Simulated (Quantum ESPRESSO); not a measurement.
# Collinear magnetic orders of MnCO3 with Quantum ESPRESSO, part 2 of 2

Does MnCO3 prefer parallel or opposed moments?

Quantum ESPRESSO 7.5; PBEsol with U = 4 eV on Mn d (ortho-atomic projectors); plane waves with GBRV 1.5 PBEsol potentials, no spin-orbit coupling.

So far, absolute magnetization (μB): step 2 (run 1, typed as ferro ++) 10.0.

## 3. Start 2: antiferro +−

pw.in

```
&CONTROL
  calculation = 'scf'
  prefix = 'pwscf'
  outdir = './tmp'
  pseudo_dir = './pseudo'
  disk_io = 'nowf'
/
&SYSTEM
  ibrav = 0
  nat = 10
  ntyp = 4
  ecutwfc = 40
  ecutrho = 280
  nbnd = 50
  occupations = 'smearing'
  smearing = 'fd'
  degauss = 0.00367493
  nspin = 2
  starting_magnetization(1) = 0.3
  starting_magnetization(2) = -0.3
  starting_magnetization(3) = 0
  starting_magnetization(4) = 0
/
&ELECTRONS
  conv_thr = 2d-08
  electron_maxstep = 150
  mixing_beta = 0.3
/
ATOMIC_SPECIES
Mn1    54.9380 mn_pbesol_v1.5.uspp.F.UPF
Mn2    54.9380 mn_pbesol_v1.5.uspp.F.UPF
C      12.0110 c_pbesol_v1.2.uspp.F.UPF
O      15.9990 o_pbesol_v1.2.uspp.F.UPF
CELL_PARAMETERS angstrom
   2.3888978080    1.3792307925    5.1691778627
  -2.3888978080    1.3792307925    5.1691778627
   0.0000000000   -2.7584615850    5.1691778627
ATOMIC_POSITIONS crystal
Mn1     0.9898762800    0.9898762800    0.9898762800
Mn2     0.4898762800    0.4898762800    0.4898762800
C       0.7403212100    0.7403212100    0.7403212100
C       0.2403212100    0.2403212100    0.2403212100
O       0.2410439500    0.5101445800    0.9694996900
O       0.9694996900    0.2410439500    0.5101445800
O       0.5101445800    0.9694996900    0.2410439500
O       0.4694996900    0.0101445800    0.7410439500
O       0.0101445800    0.7410439500    0.4694996900
O       0.7410439500    0.4694996900    0.0101445800
K_POINTS automatic
6 6 6 0 0 0
HUBBARD {ortho-atomic}
U Mn1-3d 4.0000
U Mn2-3d 4.0000
```

Started as:

```sh
> OMP_NUM_THREADS=1 mpirun -n 4 pw.x -nk 4 -in pw.in > pw.out
```

The log of the run:

```text
[banner, memory and clock lines left out]
Program PWSCF v.7.5 starts

     Message from routine setup:
     using ibrav=0 with symmetry is DISCOURAGED, use correct ibrav instead

     bravais-lattice index     =            0
     lattice parameter (alat)  =      11.0722  a.u.
     unit-cell volume          =     689.6105 (a.u.)^3
     number of atoms/cell      =           10
     number of atomic types    =            4
     number of electrons       =        74.00
     number of Kohn-Sham states=           50
     kinetic-energy cutoff     =      40.0000  Ry
     charge density cutoff     =     280.0000  Ry
     scf convergence threshold =      2.0E-08
     mixing beta               =       0.3000
     number of iterations used =            8  plain     mixing
     Exchange-correlation= SLA  PW   PSX  PSC
                           (   1   4  10   8   0   0   0)
     Hubbard projectors: ortho-atomic
     Hubbard parameters of DFT+U (Dudarev formulation) in eV:
     U(Mn1-3d) =  4.0000
     U(Mn2-3d) =  4.0000

     Internal variables: lda_plus_u =T, lda_plus_u_kind = 0

     Internal variables: orbital_resolved =F, hub_pot_fix =F, apply_U = F

     celldm(1)=  11.072168  celldm(2)=   0.000000  celldm(3)=   0.000000
     celldm(4)=   0.000000  celldm(5)=   0.000000  celldm(6)=   0.000000

     crystal axes: (cart. coord. in units of alat)
               a(1) = (   0.407722   0.235398   0.882242 )
               a(2) = (  -0.407722   0.235398   0.882242 )
               a(3) = (   0.000000  -0.470796   0.882242 )

     reciprocal axes: (cart. coord. in units 2 pi/alat)
               b(1) = (  1.226327  0.708020  0.377825 )
               b(2) = ( -1.226327  0.708020  0.377825 )
               b(3) = (  0.000000 -1.416040  0.377825 )

     PseudoPot. # 1 for Mn read from file:
     mn_pbesol_v1.5.uspp.F.UPF
     Pseudo is Ultrasoft + core correction, Zval = 15.0

     PseudoPot. # 2 for Mn read from file:
     mn_pbesol_v1.5.uspp.F.UPF
     Pseudo is Ultrasoft + core correction, Zval = 15.0

     PseudoPot. # 3 for C  read from file:
     c_pbesol_v1.2.uspp.F.UPF
     Pseudo is Ultrasoft + core correction, Zval =  4.0

     PseudoPot. # 4 for O  read from file:
     o_pbesol_v1.2.uspp.F.UPF
     Pseudo is Ultrasoft + core correction, Zval =  6.0

     atomic species   valence    mass     pseudopotential
     Mn1              15.00    54.93800     Mn( 1.00)
     Mn2              15.00    54.93800     Mn( 1.00)
     C                 4.00    12.01100     C ( 1.00)
     O                 6.00    15.99900     O ( 1.00)

     Starting magnetic structure
     atomic species   magnetization
     Mn1             0.300
     Mn2            -0.300
     C               0.000
     O               0.000

      3 Sym. Ops. (no inversion) found

   Cartesian axes

     site n.     atom                  positions (alat units)
         1        Mn1    tau(   1) = (  -0.0000000  -0.0000000   2.6199309  )
         2        Mn2    tau(   2) = (   0.0000000   0.0000000   1.2965681  )
         3        C      tau(   3) = (   0.0000000   0.0000000   1.9594271  )
         4        C      tau(   4) = (  -0.0000000   0.0000000   0.6360643  )
         5        O      tau(   5) = (  -0.1097182  -0.2796085   1.5180632  )
         6        O      tau(   6) = (   0.2970072   0.0447856   1.5180632  )
         7        O      tau(   7) = (  -0.1872890   0.2348230   1.5180632  )
         8        O      tau(   8) = (   0.1872890  -0.2359734   1.0769423  )
         9        O      tau(   9) = (  -0.2980035  -0.0442103   1.0769423  )
        10        O      tau(  10) = (   0.1107145   0.2801838   1.0769423  )

     number of k points=    40  Fermi-Dirac smearing, width (Ry)=  0.0037
                       cart. coord. in units 2pi/alat
        k(    1) = (   0.0000000   0.0000000   0.0000000), wk =   0.0046296
        k(    2) = (   0.0000000  -0.2360067   0.0629709), wk =   0.0277778
        k(    3) = (   0.0000000  -0.4720134   0.1259418), wk =   0.0277778
        k(    4) = (  -0.0000000   0.7080201  -0.1889127), wk =   0.0138889
        k(    5) = (  -0.2043878  -0.1180034   0.1259418), wk =   0.0277778
        [... 35 further k-points ...]

     Dense  grid:    54509 G-vectors     FFT dimensions: (  60,  60,  60)

     Smooth grid:    23535 G-vectors     FFT dimensions: (  45,  45,  45)

     Check: negative core charge=   -0.000031
     Generating pointlists ...
     new r_m :   0.1538 (alat units)  1.7028 (a.u.) for type    1
     new r_m :   0.1538 (alat units)  1.7028 (a.u.) for type    2
     new r_m :   0.0909 (alat units)  1.0068 (a.u.) for type    3
     new r_m :   0.0909 (alat units)  1.0068 (a.u.) for type    4

     Initial potential from superposition of free atoms

     starting charge      72.9998, renormalised to      74.0000

     STARTING HUBBARD OCCUPATIONS:

     =================== HUBBARD OCCUPATIONS ===================
     ------------------------ ATOM    1 ------------------------
     Tr[ns(  1)] (up, down, total) =   5.00000  0.00000  5.00000
     Atomic magnetic moment for atom   1 =   5.00000
     [... lines left out ...]
     ------------------------ ATOM    2 ------------------------
     Tr[ns(  2)] (up, down, total) =   0.00000  5.00000  5.00000
     Atomic magnetic moment for atom   2 =  -5.00000
     [... lines left out ...]
     Number of occupied Hubbard levels =   10.0000

     Atomic wfc used for Hubbard projectors are orthogonalized

     Starting wfcs are   58 randomized atomic wfcs

     Self-consistent Calculation

     iteration #  1     ecut=    40.00 Ry     beta= 0.30
     Davidson diagonalization with overlap
     ethr =  1.00E-02,  avg # of iterations =  3.0

     =================== HUBBARD OCCUPATIONS ===================
     ------------------------ ATOM    1 ------------------------
     Tr[ns(  1)] (up, down, total) =   4.95610  0.13583  5.09192
     Atomic magnetic moment for atom   1 =   4.82027
     [... lines left out ...]
     ------------------------ ATOM    2 ------------------------
     Tr[ns(  2)] (up, down, total) =   0.13582  4.95611  5.09193
     Atomic magnetic moment for atom   2 =  -4.82028
     [... lines left out ...]
     Number of occupied Hubbard levels =   10.1838

     total energy              =    -638.39826350 Ry
     estimated scf accuracy    <       1.19907612 Ry

     total magnetization       =     0.00 Bohr mag/cell
     absolute magnetization    =     9.74 Bohr mag/cell

     iteration #  2     ecut=    40.00 Ry     beta= 0.30
     Davidson diagonalization with overlap
     ethr =  1.62E-03,  avg # of iterations =  2.0

     total energy              =    -638.56003268 Ry
     estimated scf accuracy    <       0.10220856 Ry

     total magnetization       =    -0.00 Bohr mag/cell
     absolute magnetization    =     9.70 Bohr mag/cell

     [... further iterations left out ...]

     iteration # 10     ecut=    40.00 Ry     beta= 0.30
     Davidson diagonalization with overlap
     ethr =  1.07E-09,  avg # of iterations =  2.0

     negative rho (up, down):  3.607E-04 3.607E-04

     total energy              =    -638.57693119 Ry
     estimated scf accuracy    <       0.00000012 Ry

     total magnetization       =    -0.00 Bohr mag/cell
     absolute magnetization    =     9.73 Bohr mag/cell

     iteration # 11     ecut=    40.00 Ry     beta= 0.30
     Davidson diagonalization with overlap
     ethr =  1.68E-10,  avg # of iterations =  2.0

     negative rho (up, down):  3.602E-04 3.602E-04

     Magnetic moment per site  (integrated on atomic sphere of radius R)
     atom   1 (R=0.154)  charge= 12.4734  magn=  4.2654
     atom   2 (R=0.154)  charge= 12.4734  magn= -4.2654
     atom   3 (R=0.091)  charge=  1.3054  magn=  0.0001
     atom   4 (R=0.091)  charge=  1.3054  magn= -0.0001
     atom   5 (R=0.091)  charge=  3.3218  magn=  0.0001
     atom   6 (R=0.091)  charge=  3.3218  magn=  0.0001
     atom   7 (R=0.091)  charge=  3.3218  magn=  0.0001
     atom   8 (R=0.091)  charge=  3.3218  magn= -0.0001
     atom   9 (R=0.091)  charge=  3.3218  magn= -0.0001
     atom  10 (R=0.091)  charge=  3.3218  magn= -0.0001

     End of self-consistent calculation

     =================== HUBBARD OCCUPATIONS ===================
     ------------------------ ATOM    1 ------------------------
     Tr[ns(  1)] (up, down, total) =   4.97492  0.21684  5.19176
     Atomic magnetic moment for atom   1 =   4.75807
     [... lines left out ...]
     ------------------------ ATOM    2 ------------------------
     Tr[ns(  2)] (up, down, total) =   0.21684  4.97492  5.19176
     Atomic magnetic moment for atom   2 =  -4.75807
     [... lines left out ...]
     Number of occupied Hubbard levels =   10.3835

     [... lines left out ...]
     the Fermi energy is     8.9790 ev

!    total energy              =    -638.57693133 Ry
     estimated scf accuracy    <       0.00000001 Ry
     smearing contrib. (-TS)   =       0.00000000 Ry
     internal energy E=F+TS    =    -638.57693133 Ry

     The total energy is F=E-TS. E is the sum of the following terms:
     one-electron contribution =    -326.02390835 Ry
     hartree contribution      =     198.23046603 Ry
     xc contribution           =    -103.64981674 Ry
     ewald contribution        =    -407.20049276 Ry
     Hubbard energy            =       0.06682048 Ry

     total magnetization       =    -0.00 Bohr mag/cell
     absolute magnetization    =     9.73 Bohr mag/cell

     convergence has been achieved in  11 iterations
```

It took 72 s on 4 MPI ranks of Intel Xeon Platinum 8488C (Sapphire Rapids), shared host; peak memory 0.75 GiB.

Spin moment in the atom's sphere by atom:

```csv
atom,spin moment in the atom's sphere (μB)
Mn1,4.27
Mn2,-4.27
C3,0.00
C4,0.00
O5,0.00
O6,0.00
O7,0.00
O8,0.00
O9,0.00
O10,0.00
```

Read from the output:

```yaml
smearing_term_ts: 0 eV
magnetization: 0 μB
absolute_magnetization: 9.732 μB
final_state: antiferromagnetic
```

## 4. The states side by side

An order is kept where moments of 0.15 μB or more survive with the typed signs; meshes match where a doubled cell samples the same k points as the first cell.

Orders:

```csv
start,final state,typed order kept,energy over the lowest (meV a seeded atom),largest site moment (μB),net moment (μB a cell of the first run),mesh matched,CPU time (s)
ferro ++,ferromagnetic,yes,12.89,4.274,10,yes,237.1
antiferro +-,antiferromagnetic,yes,0,4.265,0,yes,285.6
```

## 5. Occupations of the corrected shells in the lowest state

Occupations of the Hubbard shells:

```csv
block,type,shell,spin,electrons,occupation numbers
1,Mn1,3d,up,4.975,0.991 0.991 0.997 0.998 0.998
1,Mn1,3d,down,0.2168,0.015 0.015 0.022 0.082 0.082
2,Mn2,3d,up,0.2168,0.015 0.015 0.022 0.082 0.082
2,Mn2,3d,down,4.975,0.991 0.991 0.997 0.998 0.998
```

## 6. Summary of results

* lowest state found: antiferromagnetic (from antiferro +-)
* largest site moment: 4.27 μB
* next state with moments: ferromagnetic, 12.9 meV a seeded atom higher

What this shows: Only these 2 starts were compared; other wavevectors, canted and longer-period orders were not.

[Logs and program files are shortened in this print: banners, set-up blocks, solver, clock and traceback lines can be left out without a mark of their own.]

[Logs are printed without paths, hosts, clocks, repeated set-up lines and the standing remarks that a program may print on its own settings, such as how far it seeks lower states.]

[Hosts, paths, dates, database ids (printed as entryN), source tags and the programs' standing remarks are cut or masked in the printed files.]

[Where a cell is said to come from a database of computed structures, the database is the Materials Project.]
